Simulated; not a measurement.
# Ag: what the settings do to the optical spectrum

How far do the settings move the optical read-outs of Ag?

Method: DFT, PBE, plane-wave PAW, default files, scalar-relativistic, independent-particle optical response without local fields.

## (1) The starting structure

It takes space group Fm-3m (No. 225, cubic). Conventional cell: a = 4.085 Å, b = 4.085 Å, c = 4.085 Å, α = 90.00°, β = 90.00°, γ = 90.00°. Ag has 12 Ag at 2.89 Å nearest.

As a file:

```cif
data_structure
_symmetry_space_group_name_H-M 'Fm-3m'
_symmetry_Int_Tables_number 225
_cell_length_a 4.0855
_cell_length_b 4.0855
_cell_length_c 4.0855
_cell_angle_alpha 90.000
_cell_angle_beta 90.000
_cell_angle_gamma 90.000
_cell_volume 68.19
loop_
_atom_site_label
_atom_site_type_symbol
_atom_site_symmetry_multiplicity
_atom_site_Wyckoff_symbol
_atom_site_fract_x
_atom_site_fract_y
_atom_site_fract_z
_atom_site_occupancy
Ag1 Ag 4 a 0.00000 0.00000 0.00000 1
```

## (2) Spectrum

The spectrum is a sum over vertical transitions between filled and empty bands at the fixed density, so many empty bands are needed.

The input, input.yaml:

```yaml
crystal:
  lattice:
    - [0.0, 2.04275, 2.04275]
    - [2.04275, 0.0, 2.04275]
    - [2.04275, 2.04275, 0.0]
  atoms:
    - { symbol: Ag, position: [0.0, 0.0, 0.0] }
kpoints:
  mp_grid: { grid: [12, 12, 12] }
scf:
  occupations: { method: fermi_dirac, width: 0.05 }
hamiltonian:
  xc: pbe
  pseudopotentials: { kind: paw }
output:
  optics:
    e_range: [0, 20]
    de: 0.05
    sigma: 0.1
    drude_damping: 0.03
    nscf_kmesh: { grid: [14, 14, 14] }
    bands: { spectra_wanted_up_to: 20 }
```

Command:

```sh
> dft run input.yaml --threads 4 --pin off --max-ram 8192MiB --backend cpu --events-out ev --progress --plain --runs-dir out
```

Numbers of over 12 decimals in the logs are rounded to 6 here.

The log of the run:

```text
[...]
Crystal: 1 atoms, lattice volume = 17.048 Å³
Basis set: ecut = 420 eV, 331 PW (Γ)
Bands: 14, of which v1, the nominal top of the filled ones, is band 10 counted from 1 (9 counted from 0)
[...]
Space group: Fm-3m (ITA 225), of the structure as read, at distance tolerance 2.6e-5 Å
k-points: 72 of 1728
[...]
preconditioner: auto → none  [insulator: Δε(μ)=0.168 eV  Ē_g=16.239 eV  σ=0.050 eV  W_gap=0.60  n_scr=8 (ndim 8)  ℏωp=29.8 eV  f_vac=0.000  D(μ)=0.34/eV (n_scr^D=0)  ε∞_Penn≈4.4]
[...]
SCF 1 converged in 7 iterations: F = -7590.538555 eV  dr2 = 1.36e-12
[...]
SCF converged after 7 iterations
Free energy (F): -7590.538555 eV
[...]
Fermi energy:    17.315727 eV
[...]
(head of the table of spectra)
# intraband_term = drude
# n_periodic_directions = 3
# eps1_interband_at_0(xx yy zz xy xz yz) = 4.998642 4.998642 4.998642 0.000000 -0.000000 -0.000000
# eps1_interband_at_0_completed(xx yy zz) = 5.151740 5.151740 5.151740
# k_sum = mesh_cells
# eps2_relative_error = 0.0018
# drude_weight_relative_error = 0.0071
# eps1_interband_at_0_relative_error = 0.0037
# f_sum_interband_n_eff(xx yy zz) = 9.339043 9.339043 9.339043
# f_sum_interband_n_eff_momentum_only(xx yy zz) = 4.973632 4.973632 4.973632
# fermi_ev = 17.411226
# fermi_mp_grid = 14 14 14
# fermi_mp_shift = 0 0 0
# occupation_method = fermi_dirac
# smearing_width_ev = 5e-2
# drude_damping_ev = 3e-2
# drude_plasma_energy_squared_ev2(xx yy zz xy xz yz) = 83.470918 83.470918 83.470918 0.000000 0.000000 0.000000
# drude_plasma_energy_ev(xx yy zz) = 9.136242 9.136242 9.136242
# f_sum_intraband_n_eff(xx yy zz) = 1.032039 1.032039 1.032039
# f_sum_n_eff(xx yy zz) = 10.371082 10.371082 10.371082 of n_electrons = 19.000000
```

It took 7.4 s on 4 threads of Intel Xeon Platinum 8488C (Sapphire Rapids), shared host; peak memory 0.84 GiB; 26 s of CPU time.

This step gave:

* centre of weight of the strongest loss peak in the window: 2.965 eV
* Drude plasma energy, first axis: 9.136 eV
* bands summed: 21
* spectra valid up to: 32.85 eV
* program's estimate of the k-sum error in Im epsilon: 0.18 %
* electrons in the f-sum: 10.37

The Im ε, any direction by photon energy; read off at these points:

photon energy (eV), Im ε, any direction and a bar:
```
     0.50       20.0 ##############################
     1.00        2.5 ####
     1.50        0.7 #
     2.00        0.3 
     2.50        0.2 
     3.00        1.9 ###
     3.50        4.6 #######
     4.00        6.3 #########
     4.50        5.2 ########
     5.00        4.2 ######
     5.50        3.4 #####
     6.00        2.8 ####
     6.50        2.3 ###
     7.00        1.9 ###
     7.50        1.8 ###
     8.00        1.8 ##
     8.50        2.0 ###
     9.00        1.9 ###
     9.50        1.8 ##
    10.00        1.9 ###
    10.50        1.9 ###
    11.00        1.8 ##
    11.50        1.7 ##
    12.00        1.8 ##
    12.50        1.9 ###
    13.00        2.2 ###
    13.50        2.3 ###
    13.65        2.3 ###
    14.00        2.2 ###
    14.50        2.0 ###
    15.00        1.8 ###
    15.50        1.7 ##
    16.00        1.6 ##
    16.50        1.5 ##
    17.00        1.5 ##
    17.50        1.4 ##
    18.00        1.3 ##
    18.50        1.3 ##
    19.00        1.3 ##
    19.50        1.5 ##
    20.00        2.2 ###
```

The Im ε, any direction has a distinct peak at 3.95 eV. 

## (3) Functional LDA

The cell stays as it is, so only the potential changes with the functional.

This step: DFT, LDA, plane-wave PAW, default files, scalar-relativistic, independent-particle optical response without local fields.

Changes to input.yaml since step 2:

```diff
@@ -12,3 +12,3 @@
 hamiltonian:
-  xc: pbe
+  xc: lda
   pseudopotentials: { kind: paw }
```

The log of the run:

```text
[...]
Crystal: 1 atoms, lattice volume = 17.048 Å³
Basis set: ecut = 420 eV, 331 PW (Γ)
Bands: 14, of which v1, the nominal top of the filled ones, is band 10 counted from 1 (9 counted from 0)
[...]
k-points: 72 of 1728
[...]
SCF 1 converged in 7 iterations: F = -7458.123130 eV  dr2 = 3.47e-13
[...]
SCF converged after 7 iterations
Free energy (F): -7458.123130 eV
[...]
Fermi energy:    16.871329 eV
[...]
(head of the table of spectra)
# intraband_term = drude
# n_periodic_directions = 3
[...]
# eps1_interband_at_0_completed(xx yy zz) = 5.320000 5.320000 5.320000
# k_sum = mesh_cells
# eps2_relative_error = 0.0017
# drude_weight_relative_error = 0.0078
# eps1_interband_at_0_relative_error = 0.0037
# f_sum_interband_n_eff(xx yy zz) = 9.400031 9.400031 9.400031
# f_sum_interband_n_eff_momentum_only(xx yy zz) = 5.028750 5.028750 5.028750
# fermi_ev = 16.965453
# fermi_mp_grid = 14 14 14
# fermi_mp_shift = 0 0 0
# occupation_method = fermi_dirac
# smearing_width_ev = 5e-2
# drude_damping_ev = 3e-2
[...]
# drude_plasma_energy_ev(xx yy zz) = 9.114037 9.114037 9.114037
# f_sum_intraband_n_eff(xx yy zz) = 1.027029 1.027029 1.027029
# f_sum_n_eff(xx yy zz) = 10.427059 10.427059 10.427059 of n_electrons = 19.000000
```

Elapsed: 7.5 s, on 4 threads; peak memory 0.86 GiB; 27 s of CPU time.

Read-outs, printed or worked out from the files:

- Drude plasma energy, first axis: 9.114 eV
- spectra valid up to: 32.61 eV
- program's estimate of the k-sum error in Im epsilon: 0.17 %
- electrons in the f-sum: 10.43

The runs together. Im ε against photon energy; read off at these points:

```csv
photon energy (eV),base run,functional LDA
1.0,2.50,2.49
2.0,0.313,0.311
3.0,1.91,3.06
4.0,6.35,6.43
5.0,4.21,4.16
6.0,2.79,2.78
7.0,1.95,2.03
8.0,1.80,2.07
9.0,1.88,1.93
10.0,1.92,2.01
11.0,1.77,1.80
12.0,1.79,1.86
13.0,2.20,2.27
13.6,2.33,2.34
14.0,2.19,2.16
15.0,1.85,1.82
16.0,1.61,1.60
17.0,1.49,1.48
18.0,1.34,1.32
19.0,1.27,1.25
20.0,2.21,2.25
```

The Drude plasma energy along the first axis goes from 9.14 to 9.11 eV, at about the same cost.

## (4) Functional r2SCAN

r2SCAN is a meta-GGA; through the kinetic-energy density it tends to open gaps somewhat over a GGA.

This step: DFT, r2SCAN, plane-wave PAW, default files, scalar-relativistic, independent-particle optical response without local fields.

Changes to input.yaml since step 3:

```diff
@@ -12,3 +12,3 @@
 hamiltonian:
-  xc: lda
+  xc: r2scan
   pseudopotentials: { kind: paw }
```

The log of the run:

```text
[...]
Crystal: 1 atoms, lattice volume = 17.048 Å³
Basis set: ecut = 500 eV, 411 PW (Γ), exchange–correlation on 96×96×96 points (64 copies of the dense FFT grid, shifted against one another)
Bands: 14, of which v1, the nominal top of the filled ones, is band 10 counted from 1 (9 counted from 0)
[...]
k-points: 72 of 1728
[...]
SCF 1 converged in 7 iterations: F = -7603.940381 eV  dr2 = 5.04e-12
[...]
SCF converged after 7 iterations
Free energy (F): -7603.940381 eV
[...]
Fermi energy:    17.315749 eV
[...]
(head of the table of spectra)
# intraband_term = drude
# n_periodic_directions = 3
[...]
# eps1_interband_at_0_completed(xx yy zz) = 4.670649 4.670649 4.670649
# k_sum = mesh_cells
# eps2_relative_error = 0.0018
# drude_weight_relative_error = 0.0047
# eps1_interband_at_0_relative_error = 0.0037
# f_sum_interband_n_eff(xx yy zz) = 9.635391 9.635391 9.635391
# f_sum_interband_n_eff_momentum_only(xx yy zz) = 4.752255 4.752255 4.752255
# fermi_ev = 17.410125
# fermi_mp_grid = 14 14 14
# fermi_mp_shift = 0 0 0
# occupation_method = fermi_dirac
# smearing_width_ev = 5e-2
# drude_damping_ev = 3e-2
[...]
# drude_plasma_energy_ev(xx yy zz) = 9.386499 9.386499 9.386499
# f_sum_intraband_n_eff(xx yy zz) = 1.089352 1.089352 1.089352
# f_sum_n_eff(xx yy zz) = 10.724744 10.724744 10.724744 of n_electrons = 19.000000
```

Run time: 14 s. Hardware: 4 threads; peak memory 0.9 GiB.

Numbers from this step:

| Property | Result |
| --- | --- |
| main peak of the optical conductivity above 1 eV, first axis | 14.50 eV |
| centre of weight of the strongest loss peak in the window | 3.260 eV |
| Drude plasma energy, first axis | 9.386 eV |
| spectra valid up to | 34.27 eV |
| program's estimate of the k-sum error in Im epsilon | 0.18 % |
| electrons in the f-sum | 10.72 |

The runs together. The Im ε by photon energy; read off at these points:

```csv
photon energy (eV),base run,functional r2SCAN
0.50,20.0,21.1
1.00,2.50,2.64
1.50,0.742,0.783
2.00,0.313,0.330
2.50,0.161,0.169
3.00,1.91,0.111
3.50,4.62,2.95
4.00,6.35,5.89
4.50,5.23,4.68
5.00,4.21,4.39
5.50,3.39,3.59
6.00,2.79,2.94
6.50,2.28,2.45
7.00,1.95,1.99
7.50,1.83,1.73
8.00,1.80,1.64
8.50,1.97,1.60
9.00,1.88,1.77
9.50,1.79,1.70
10.00,1.92,1.62
10.50,1.87,1.71
11.00,1.77,1.72
11.50,1.72,1.62
12.00,1.79,1.57
12.50,1.94,1.59
13.00,2.20,1.73
13.50,2.32,2.00
13.65,2.33,2.01
14.00,2.19,2.03
14.50,2.00,2.14
15.00,1.85,1.97
15.50,1.72,1.81
16.00,1.61,1.69
16.50,1.53,1.58
17.00,1.49,1.50
17.50,1.41,1.43
18.00,1.34,1.39
18.50,1.26,1.32
19.00,1.27,1.25
19.50,1.46,1.20
20.00,2.21,1.23
```

The Drude plasma energy along the first axis goes from 9.14 to 9.39 eV and the centre of weight of the strongest loss peak goes from 2.97 to 3.26 eV, at 1.9 times the base run's time.

## (5) Spin-orbit coupling

Does spin-orbit coupling matter here? It needs spinor wave functions, so it costs several times more.

This step: DFT, PBE, plane-wave PAW, default files, with spin-orbit coupling, independent-particle optical response without local fields.

Changes to input.yaml since step 4:

```diff
@@ -12,4 +12,7 @@
 hamiltonian:
-  xc: r2scan
-  pseudopotentials: { kind: paw }
+  xc: pbe
+  pseudopotentials: { kind: paw_fr }
+magnetization:
+  noncollinear: true
+  spin_orbit: true
 output:
```

The log of the run:

```text
[...]
Crystal: 1 atoms, lattice volume = 17.048 Å³
Basis set: ecut = 420 eV, 331 PW (Γ)
Bands: 28, of which v1, the nominal top of the filled ones, is band 19 counted from 1 (18 counted from 0)
[...]
k-points: 72 of 1728
[...]
SCF 1 converged in 8 iterations: F = -7592.890735 eV  dr2 = 1.26e-12
[...]
SCF converged after 8 iterations
Magnetization: |M| = 0.0000 μB,  M = (+0.0000, +0.0000, +0.0000) μB
[...]
Free energy (F): -7592.890735 eV
[...]
Fermi energy:    17.318312 eV
[...]
(head of the table of spectra)
# intraband_term = drude
# n_periodic_directions = 3
[...]
# eps1_interband_at_0_completed(xx yy zz) = 5.198798 5.198798 5.198798
# k_sum = mesh_cells
# eps2_relative_error = 0.0016
# drude_weight_relative_error = 0.0077
# eps1_interband_at_0_relative_error = 0.0037
# f_sum_interband_n_eff(xx yy zz) = 9.037057 9.037057 9.037057
# f_sum_interband_n_eff_momentum_only(xx yy zz) = 4.847031 4.847031 4.847031
# fermi_ev = 17.415079
# fermi_mp_grid = 14 14 14
# fermi_mp_shift = 0 0 0
# occupation_method = fermi_dirac
# smearing_width_ev = 5e-2
# drude_damping_ev = 3e-2
[...]
# drude_plasma_energy_ev(xx yy zz) = 9.114302 9.114302 9.114302
# f_sum_intraband_n_eff(xx yy zz) = 1.027089 1.027089 1.027089
# f_sum_n_eff(xx yy zz) = 10.064145 10.064145 10.064145 of n_electrons = 19.000000
```

Run time: 38 s. Hardware: 4 threads; peak memory 1.3 GiB; 2.3 min of CPU time.

This step gave:

| Quantity | Value |
| --- | --- |
| Drude plasma energy, first axis | 9.114 eV |
| bands summed | 41 |
| spectra valid up to | 33.20 eV |
| program's estimate of the k-sum error in Im epsilon | 0.16 % |
| electrons in the f-sum | 10.06 |

The runs together. The Im ε by photon energy; read off at these points:

```csv
photon energy (eV),base run,spin-orbit coupling
0.50,20.0,19.9
1.00,2.50,2.49
1.50,0.742,0.738
2.00,0.313,0.311
2.50,0.161,0.163
3.00,1.91,2.29
3.50,4.62,4.63
4.00,6.35,6.50
4.50,5.23,5.22
5.00,4.21,4.23
5.50,3.39,3.39
6.00,2.79,2.79
6.50,2.28,2.30
7.00,1.95,1.96
7.50,1.83,1.86
8.00,1.80,1.92
8.50,1.97,1.95
9.00,1.88,1.88
9.50,1.79,1.82
10.00,1.92,1.93
10.50,1.87,1.89
11.00,1.77,1.79
11.50,1.72,1.74
12.00,1.79,1.82
12.50,1.94,1.95
13.00,2.20,2.22
13.50,2.32,2.28
13.65,2.33,2.22
14.00,2.19,2.20
14.50,2.00,2.00
15.00,1.85,1.84
15.50,1.72,1.71
16.00,1.61,1.60
16.50,1.53,1.53
17.00,1.49,1.47
17.50,1.41,1.41
18.00,1.34,1.34
18.50,1.26,1.27
19.00,1.27,1.28
19.50,1.46,1.51
20.00,2.21,1.92
```

The Drude plasma energy along the first axis goes from 9.14 to 9.11 eV, at 5.1 times the base run's time.

## (6) The ladder

Times are for 4 threads of Intel Xeon Platinum 8488C (Sapphire Rapids), shared host. The series side by side:

```csv
no.,run,"Drude plasma energy, first axis (eV)",time,memory (GiB)
1,spectrum,9.136,7.4 s,0.84
2,functional LDA,9.114,7.5 s,0.86
3,functional r2SCAN,9.386,14 s,0.90
4,spin-orbit coupling,9.114,38 s,1.3
```

## (7) What came out

```json
{
  "Drude plasma energy, first axis": "9.14 eV",
  "centre of weight of the strongest loss peak in the window, first axis": "2.97 eV"
}
```

The Drude plasma energy along the first axis moves most in “functional r2SCAN” (+3 %). It changes by under 1 % in “functional LDA” and “spin-orbit coupling”. Along x the bare Drude plasma energy is 9.1 eV; Re ε first rises through zero at 3.00 eV, far lower, because interband transitions screen the carriers. Across the runs of step 6 the Drude plasma energy, first axis runs from 9.11 eV (functional LDA) to 9.39 eV (functional r2SCAN), while the wall time spans a factor of 5.1. In the base run ε includes the program's bounded estimate of what the bands above those summed add. The carriers' damping of 0.03 eV is typed, not computed; at 0.8 eV the carriers give 100 % of Im ε along the first axis; the rest comes from the sum over bands, which at low energy also holds close bands and the noise of the mesh. The Fermi-Dirac width of 0.05 eV acts as an electron temperature of 580 K in the carriers' term.

[Logs are printed without paths, hosts, clocks, repeated set-up lines and the standing remarks that a program may print on its own settings, such as how far it seeks lower states.]

[Hosts, paths, dates, database ids (printed as entryN), source tags and the programs' standing remarks are cut or masked in the printed files.]
